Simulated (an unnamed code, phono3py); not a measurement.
## Heat carried by phonons in SrCl2 (Fm-3m)

It takes space group Fm-3m (No. 225, cubic). The conventional cell has a = 7.181 Å, b = 7.181 Å, c = 7.181 Å, α = 90.00°, β = 90.00°, γ = 90.00°. Sr has 8 Cl at 3.11 Å nearest. Cl has 4 Sr at 3.11 Å nearest. Farther neighbours and most contacts between anions are not listed.

```xyz
3
Lattice="0.0000 3.5907 3.5907 3.5907 0.0000 3.5907 3.5907 3.5907 0.0000" Properties=species:S:1:pos:R:3 pbc="T T T"
Sr    0.0000    0.0000    0.0000
Cl    1.7954    1.7954    1.7954
Cl    5.3861    5.3861    5.3861
```

```yaml
method: DFT RPBE, scalar-relativistic, plane waves, PAW
program: unnamed code
settings_of_one_run: cutoff 420 eV, 4×4×4 k-mesh, fixed occupations, third order supercell 2×2×2, pair cutoff 3.741 Å, distances inside cutoff 2, atoms in the supercell 24, q-mesh of the transport sums 15×15×15, isotopes natural, dipole term asked on, 4×4×4 q-mesh
cost: 8 runs, 9.5 min in all on 4 threads of Arm Neoverse V1, shared host (the runs of this entry)
notes: The program’s warnings: phonon interpolation lacks quadrupole term and rigid motions undeclared. The first rung (24 atoms, cutoff 3.26 Å) gave 1.31 W/(m K) by relaxation time for 0.69 times the cost of the last; short cutoffs miss scattering channels and can err either way, and the meshes changed too. A measured thermal conductivity near room temperature is 2.3 W/m/K (arXiv:1611.05481); the calculated 1.22 W/m/K differs by -47 %. The relaxed cell is 9 % larger in volume than the database cell, which softens most phonons and usually lowers κ; no run here tested that. Missing scattering can’t explain a value that is too low; the supercell, the cutoff, the meshes, the functional and the use of 0 K frequencies can. The conductivities include the coherence part between close branches; the shares for grains, isotopes, branches and paths are of the relaxation-time populations alone. Cubic couplings among atoms farther apart than the pair cutoff are dropped, and neither the cutoff nor the q-mesh was shown to be converged here.
highest_frequency: 206.5 cm⁻¹
debye_temperature_from_the_second_moment: 228 K
kappa_at_300_k_relaxation_time: 1.208 W/m/K
kappa_at_300_k_full_solution: 1.223 W/m/K
mean_free_path_at_half_of_kappa: 2.52 nm
share_of_kappa_above_the_three_lowest_branches: 0.273
```

The lattice of SrCl2 conducts 1.22 W/(m K) at 300 K by RPBE (mean over directions, full solution). The full solution lies +1 % from the relaxation-time value at 300 K, so the relaxation-time approximation serves here.

[Logs are printed without paths, hosts, clocks, repeated set-up lines and the standing remarks that a program may print on its own settings, such as how far it seeks lower states.]

[Hosts, paths, dates, database ids (printed as entryN), source tags and the programs' standing remarks are cut or masked in the printed files.]

[A step with changed settings may run another functional than the one named; its input shows which.]
